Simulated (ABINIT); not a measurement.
# Li2HN (R3m): G0W0 in ABINIT against the screening cutoff in the self-energy

Wanted: the cheapest screening cutoff in the self-energy that holds the gap of Li2HN (R3m).

Main program and level: ABINIT 10.8.3; PBEsol and many-body steps on it, plane waves.

## 1. Starting point

It takes space group R3m (No. 160, trigonal). Conventional cell: a = 3.603 Å, b = 3.603 Å, c = 9.097 Å, α = 90.00°, β = 90.00°, γ = 120.00°. Nearest to Li lie 1 H at 1.76 Å and 3 N at 2.09 Å. Nearest to Li lie 4 N at 2.07 to 2.29 Å and 3 H at 2.08 Å. Nearest to H lie 1 N at 1.03 Å and 4 Li at 1.76 to 2.08 Å. N has 1 H at 1.03 Å and 7 Li at 2.07 to 2.29 Å nearest. Farther neighbours and most contacts between anions are not listed.

The cell and positions are those that the Materials Project relaxed with its own functionals (PBE, PBE+U or r2SCAN), kept fixed.

## 2. Screening, 4×4×4 mesh, 83 bands, screening to 176.9 eV

This step: ABINIT 10.8.3; RPA screening on PBEsol, plane waves, norm-conserving pseudopotentials.

The RPA dielectric matrix is built and inverted for each q.

run.abi

```
acell 3*1.0 Angstrom
rprim 
  1.801550854310 1.040125870694 3.032341226900
  -1.801550854310 1.040125870694 3.032341226900
  0.000000000000 -2.080251741389 3.032341226900
ntypat 3
znucl 3 1 7
natom 4
typat 1 1 2 3
xred 
  0.282210000000 0.282210000000 0.282210000000
  0.747246000000 0.747246000000 0.747246000000
  0.088517000000 0.088517000000 0.088517000000
  0.975026000000 0.975026000000 0.975026000000
pp_dirpath "pseudos"
pseudos "Li.upf, H.upf, N.upf"
ecut 36
ngkpt 4 4 4
nshiftk 1
shiftk 0 0 0
kptopt 1
chksymbreak 0
istwfk *1
occopt 1
irdwfk 1
optdriver 3
nband 83
ecuteps 6.5
inclvkb 2
awtr 1
symchi 1
indata_prefix "in"
outdata_prefix "out"
tmpdata_prefix "tmp"
```

On the command line:

```
$ OMP_NUM_THREADS=1 mpirun -n 4 abinit run.abi > log
```

The program printed:

```text
.Version 10.8.3 of ABINIT. v10.8.2 released Aug 2026.

 Symmetries : space group R3 m (#160); Bravais hR (rhombohedral)
[... echo of the input left out ...]
== DATASET  1 ==================================================================
-   mpi_nproc: 4, omp_nthreads: 1 (-1 if OMP is not activated)

--- !DatasetInfo
iteration_state: {dtset: 1, }
dimensions: {natom: 4, nkpt: 13, mband: 83, nsppol: 1, nspinor: 1, nspden: 1, mpw: 2393, }
cutoff_energies: {ecut:  36.0, pawecutdg:  -1.0, }
electrons: {nelect:   1.20000000E+01, charge:   0.00000000E+00, occopt:   1.00000000E+00, tsmear:   1.00000000E-02, }

 SCREENING: Calculation of the susceptibility and dielectric matrices

 Based on a program developped by R.W. Godby, V. Olevano, G. Onida, and L. Reining.
 Incorporated in ABINIT by V. Olevano, G.-M. Rignanese, and M. Torrent.
.Using double precision arithmetic ; gwpc =  8

[... cell and pseudopotentials left out ...]
--------------------------------------------------------------------------------

 ==== K-mesh for the wavefunctions ====
 Number of points in the irreducible wedge :    13
[... list of points left out ...]
 Together with  6 symmetry operations and time-reversal symmetry
 yields    64 points in the full Brillouin Zone.

 ==== Q-mesh for the screening function ====
 Number of points in the irreducible wedge :    13
[... list of points left out ...]
 Together with  6 symmetry operations and time-reversal symmetry
 yields    64 points in the full Brillouin Zone.

 setmesh: FFT mesh size selected  =    27x   27x   27
          total number of points  =        19683

 vcoul_init : cutoff-mode = AUXILIARY_FUNCTION
 q-points for optical limit:   1
     1)      0.000010    0.000020    0.000030

- screening: taking advantage of time-reversal symmetry
- Maximum band index for partially occupied states nbvw = 6
- Remaining bands to be divided among processors   nbcw = 77
- Number of bands treated by each node ~19

 Number of electrons calculated from density =   12.0000; Expected =   12.0000
 average of density, n =  0.052158
 r_s =    1.6603
 omega_plasma =   22.0301 [eV]

 calculating chi0 at frequencies [eV] :
  1    0.000000E+00    0.000000E+00
  2    0.000000E+00    2.203013E+01

--------------------------------------------------------------------------------
  q-point number  1        q = ( 0.000000, 0.000000, 0.000000) [r.l.u.]
--------------------------------------------------------------------------------
[... chi0 elements left out ...]
 For q-point:  0.000010 0.000020 0.000030
  dielectric constant =   3.6154
  dielectric constant without local fields =   4.1450

  Average fulfillment of the sum rule on Im[epsilon] for q-point    1 :     75.20  [%]
[... wings left out ...]
  q-point number  2        q = ( 0.250000, 0.000000, 0.000000) [r.l.u.]
--------------------------------------------------------------------------------
[... chi0 elements left out ...]
  Average fulfillment of the sum rule on Im[epsilon] for q-point    2 :     85.50  [%]

 [... 11 further q-points ...]
```

Run time: 22 s. Hardware: 4 MPI ranks of Arm Neoverse V1, shared host; peak memory 0.72 GiB.

Numbers from this step:

| Item | Value |
| --- | --- |
| ε∞ with local fields, on this mesh, along the program's q direction | 3.615 |
| the same without local fields | 4.145 |
| plasma frequency | 22.03 eV |
| plane waves in the screening matrix | 169 |

Local fields lower ε∞ by 13 %. On a Γ-centred mesh this coarse the value itself is usually too large, while a short band sum pulls it down.

## 3. 0.7 Ha

This step: G0W0 on PBEsol, plane waves, norm-conserving pseudopotentials.

run.abi: that of step 2 with these lines changed.

```diff
@@ -25,8 +25,15 @@
 irdwfk 1
-optdriver 3
+optdriver 4
 nband 83
-ecuteps 6.5
-inclvkb 2
-awtr 1
-symchi 1
+gwcalctyp 0
+ecutsigx 36
+symsigma 1
+nkptgw 1
+kptgw 
+  0.0000000000 0.0000000000 0.0000000000
+bdgw 
+  5 8
+ecuteps 0.7
+irdscr 1
+ppmodel 1
 indata_prefix "in"
```

The program printed:

```text
.Version 10.8.3 of ABINIT. v10.8.2 released Aug 2026.

 Symmetries : space group R3 m (#160); Bravais hR (rhombohedral)
[... echo of the input left out ...]
== DATASET  1 ==================================================================
-   mpi_nproc: 4, omp_nthreads: 1 (-1 if OMP is not activated)

--- !DatasetInfo
iteration_state: {dtset: 1, }
dimensions: {natom: 4, nkpt: 13, mband: 83, nsppol: 1, nspinor: 1, nspden: 1, mpw: 2393, }
cutoff_energies: {ecut:  36.0, pawecutdg:  -1.0, }
electrons: {nelect:   1.20000000E+01, charge:   0.00000000E+00, occopt:   1.00000000E+00, tsmear:   1.00000000E-02, }

 SIGMA: Calculation of the GW corrections

 Based on a program developped by R.W. Godby, V. Olevano, G. Onida, and L. Reining.
 Incorporated in ABINIT by V. Olevano, G.-M. Rignanese, and M. Torrent.
.Using double precision arithmetic ; gwpc =  8

[... cell and pseudopotentials left out ...]
--------------------------------------------------------------------------------

 ==== K-mesh for the wavefunctions ====
 Number of points in the irreducible wedge :    13
[... list of points left out ...]
 Together with  6 symmetry operations and time-reversal symmetry
 yields    64 points in the full Brillouin Zone.

 ==== Q-mesh for screening function ====
 Number of points in the irreducible wedge :    13
[... list of points left out ...]
 Together with  6 symmetry operations and time-reversal symmetry
 yields    64 points in the full Brillouin Zone.

 vcoul_init : cutoff-mode = AUXILIARY_FUNCTION
 q-points for optical limit:   1
     1)      0.000010    0.000020    0.000030
 setmesh: FFT mesh size selected  =    40x   40x   40
          total number of points  =        64000

 Number of electrons calculated from density =   12.0000; Expected =   12.0000
 average of density, n =  0.052158
 r_s =    1.6603
 omega_plasma =   22.0301 [eV]

 === KS Band Gaps ===
  >>>> For spin  1
   Minimum direct gap =   2.4084 [eV], located at k-point      :   0.0000  0.0000  0.0000
   Fundamental gap    =   2.4084 [eV], Top of valence bands at :   0.0000  0.0000  0.0000
                                       Bottom of conduction at :   0.0000  0.0000  0.0000
 SIGMA fundamental parameters:
 PLASMON POLE MODEL  1
 number of plane-waves for SigmaX                 2373
 number of plane-waves for SigmaC and W              9
 number of plane-waves for wavefunctions          2373
 number of bands                                    83
 number of independent spin polarizations            1
 number of spinorial components                      1
 number of k-points in IBZ                          13
 number of q-points in IBZ                          13
 number of symmetry operations                       6
 number of k-points in BZ                           64
 number of q-points in BZ                           64
 number of frequencies for dSigma/dE                 9
 frequency step for dSigma/dE [eV]                0.25
 number of omega for Sigma on real axis              0
 max omega for Sigma on real axis  [eV]           0.00
 zcut for avoiding poles [eV]                     0.10

 EPSILON^-1 parameters (SCR file):
 dimension of the eps^-1 matrix on file            169
 dimension of the eps^-1 matrix used                 9
 number of plane-waves for wavefunctions          2373
 number of bands                                    83
 number of q-points in IBZ                          13
 number of frequencies                               2
 number of real frequencies                          1
 number of imag frequencies                          1

 matrix elements of self-energy operator (all in [eV])

 Perturbative Calculation

--- !SelfEnergy_ee
iteration_state: {dtset: 1, }
kpoint     : [   0.000,    0.000,    0.000, ]
spin       : 1
KS_gap     :    2.408
QP_gap     :    4.392
Delta_QP_KS:    1.983
data: !SigmaeeData |
     Band     E0 <VxcDFT>   SigX SigC(E0)      Z dSigC/dE  Sig(E)    E-E0       E
        5   1.344 -15.942 -19.982   2.827   0.827  -0.210 -16.944  -1.003   0.342
        6   1.344 -15.942 -19.982   2.827   0.827  -0.210 -16.944  -1.003   0.342
        7   3.753 -10.253  -5.816  -3.270   0.840  -0.190  -9.272   0.981   4.733
        8   8.129  -9.332  -4.079  -3.509   0.838  -0.193  -7.870   1.462   9.590

== END DATASET(S) ==============================================================
================================================================================

 -outvars: echo values of variables after computation  --------
           etotal      0.0000000000E+00
            nband          83
             nkpt          13
          spgroup         160
 [... the other variables as echoed above ...]

 Calculation completed.
```

Elapsed: 2.5 s, on 4 MPI ranks; peak memory 0.14 GiB; 9.7 s of CPU time.

This step gave:

| Property | Result |
| --- | --- |
| G0W0 gap on the points computed | 4.391 eV |
| starting gap on the mesh | 2.408 eV |
| k of the valence top | 0, 0, 0 |
| k of the conduction bottom | 0, 0, 0 |
| Z at the valence top | 0.827 |
| Z at the conduction bottom | 0.84 |
| least direct G0W0 gap on the computed points | 4.391 eV |

## 4. 1.3 Ha

run.abi: that of step 3 with these lines changed.

```diff
@@ -35,3 +35,3 @@
   5 8
-ecuteps 0.7
+ecuteps 1.3
 irdscr 1
```

The program printed:

```text
.Version 10.8.3 of ABINIT. v10.8.2 released Aug 2026.

 Symmetries : space group R3 m (#160); Bravais hR (rhombohedral)
[... echo of the input left out ...]
== DATASET  1 ==================================================================
-   mpi_nproc: 4, omp_nthreads: 1 (-1 if OMP is not activated)

--- !DatasetInfo
iteration_state: {dtset: 1, }
dimensions: {natom: 4, nkpt: 13, mband: 83, nsppol: 1, nspinor: 1, nspden: 1, mpw: 2393, }
cutoff_energies: {ecut:  36.0, pawecutdg:  -1.0, }
electrons: {nelect:   1.20000000E+01, charge:   0.00000000E+00, occopt:   1.00000000E+00, tsmear:   1.00000000E-02, }

 SIGMA: Calculation of the GW corrections

 Based on a program developped by R.W. Godby, V. Olevano, G. Onida, and L. Reining.
 Incorporated in ABINIT by V. Olevano, G.-M. Rignanese, and M. Torrent.
.Using double precision arithmetic ; gwpc =  8

[... cell and pseudopotentials left out ...]
--------------------------------------------------------------------------------

 ==== K-mesh for the wavefunctions ====
 Number of points in the irreducible wedge :    13
[... list of points left out ...]
 Together with  6 symmetry operations and time-reversal symmetry
 yields    64 points in the full Brillouin Zone.

 ==== Q-mesh for screening function ====
 Number of points in the irreducible wedge :    13
[... list of points left out ...]
 Together with  6 symmetry operations and time-reversal symmetry
 yields    64 points in the full Brillouin Zone.

 vcoul_init : cutoff-mode = AUXILIARY_FUNCTION
 q-points for optical limit:   1
     1)      0.000010    0.000020    0.000030
 setmesh: FFT mesh size selected  =    40x   40x   40
          total number of points  =        64000

 Number of electrons calculated from density =   12.0000; Expected =   12.0000
[...]
number of k-points in IBZ                          13
 number of q-points in IBZ                          13
 number of symmetry operations                       6
 number of k-points in BZ                           64
 number of q-points in BZ                           64
 number of frequencies for dSigma/dE                 9
 frequency step for dSigma/dE [eV]                0.25
 number of omega for Sigma on real axis              0
 max omega for Sigma on real axis  [eV]           0.00
 zcut for avoiding poles [eV]                     0.10

 EPSILON^-1 parameters (SCR file):
 dimension of the eps^-1 matrix on file            169
 dimension of the eps^-1 matrix used                15
 number of plane-waves for wavefunctions          2373
 number of bands                                    83
 number of q-points in IBZ                          13
 number of frequencies                               2
 number of real frequencies                          1
 number of imag frequencies                          1

 matrix elements of self-energy operator (all in [eV])

 Perturbative Calculation

--- !SelfEnergy_ee
iteration_state: {dtset: 1, }
kpoint     : [   0.000,    0.000,    0.000, ]
spin       : 1
KS_gap     :    2.408
QP_gap     :    3.953
Delta_QP_KS:    1.544
data: !SigmaeeData |
     Band     E0 <VxcDFT>   SigX SigC(E0)      Z dSigC/dE  Sig(E)    E-E0       E
        5   1.344 -15.942 -19.982   3.068   0.803  -0.245 -16.722  -0.780   0.564
        6   1.344 -15.942 -19.982   3.068   0.803  -0.245 -16.722  -0.780   0.564
        7   3.753 -10.253  -5.816  -3.516   0.830  -0.205  -9.488   0.764   4.517
        8   8.129  -9.332  -4.079  -3.769   0.828  -0.208  -8.104   1.228   9.356

== END DATASET(S) ==============================================================
================================================================================

 -outvars: echo values of variables after computation  --------
           etotal      0.0000000000E+00
            nband          83
             nkpt          13
          spgroup         160
 [... the other variables as echoed above ...]

 Calculation completed.
```

The job ended after 2.5 s (4 MPI ranks; peak memory 0.14 GiB).

This step gave:

| Property | Result |
| --- | --- |
| G0W0 gap on the points computed | 3.953 eV |
| starting gap on the mesh | 2.408 eV |
| k of the valence top | 0, 0, 0 |
| k of the conduction bottom | 0, 0, 0 |
| Z at the valence top | 0.803 |
| Z at the conduction bottom | 0.83 |
| least direct G0W0 gap on the computed points | 3.953 eV |

## 5. 2.3 Ha

The self-energy is evaluated for the states that the input lists, and the levels follow from it, in one-shot runs by the linearised quasiparticle equation.

run.abi: that of step 4 with these lines changed.

```diff
@@ -35,3 +35,3 @@
   5 8
-ecuteps 1.3
+ecuteps 2.3
 irdscr 1
```

The program printed:

```text
.Version 10.8.3 of ABINIT. v10.8.2 released Aug 2026.

 Symmetries : space group R3 m (#160); Bravais hR (rhombohedral)
[... echo of the input left out ...]
== DATASET  1 ==================================================================
-   mpi_nproc: 4, omp_nthreads: 1 (-1 if OMP is not activated)

--- !DatasetInfo
iteration_state: {dtset: 1, }
dimensions: {natom: 4, nkpt: 13, mband: 83, nsppol: 1, nspinor: 1, nspden: 1, mpw: 2393, }
cutoff_energies: {ecut:  36.0, pawecutdg:  -1.0, }
[...]
6   1.344 -15.942 -19.982   3.099   0.786  -0.272 -16.682  -0.740   0.604
        7   3.753 -10.253  -5.816  -3.519   0.825  -0.212  -9.495   0.757   4.510
        8   8.129  -9.332  -4.079  -3.888   0.824  -0.213  -8.207   1.125   9.253

== END DATASET(S) ==============================================================
================================================================================

 -outvars: echo values of variables after computation  --------
           etotal      0.0000000000E+00
            nband          83
             nkpt          13
          spgroup         160
 [... the other variables as echoed above ...]

 Calculation completed.
```

Wall time 2.6 s (4 MPI ranks); peak memory 0.14 GiB; 9.9 s of CPU time.

This step gave:

| Item | Value |
| --- | --- |
| G0W0 gap on the points computed | 3.906 eV |
| starting gap on the mesh | 2.408 eV |
| k of the valence top | 0, 0, 0 |
| k of the conduction bottom | 0, 0, 0 |
| least direct G0W0 gap on the computed points | 3.906 eV |

The gap on the mesh goes from 2.41 eV to 3.91 eV, a correction of +1.50 eV.

[end of part 1 of 2]

[Paths, hosts, dates, memory and timing lines, banners, echoed tables and standing remarks are left out of the program output.]

[Logs are printed without paths, hosts, clocks, repeated set-up lines and the standing remarks that a program may print on its own settings, such as how far it seeks lower states.]

[Runs of the session that timed out or met a known fault of the program may be left out.]

[Hosts, paths, dates, database ids (printed as entryN), source tags and the programs' standing remarks are cut or masked in the printed files.]

[G0W0 gaps are taken among the corrected bands and points alone; a level outside them can change the order at an edge.]

[Where the unnamed code stands beside ABINIT at settings called matched, ABINIT's density can come from a denser mesh and the files from another edition; pairs whose starting gaps differed by over 0.03 eV were left out, so agreement reads better than it is.]
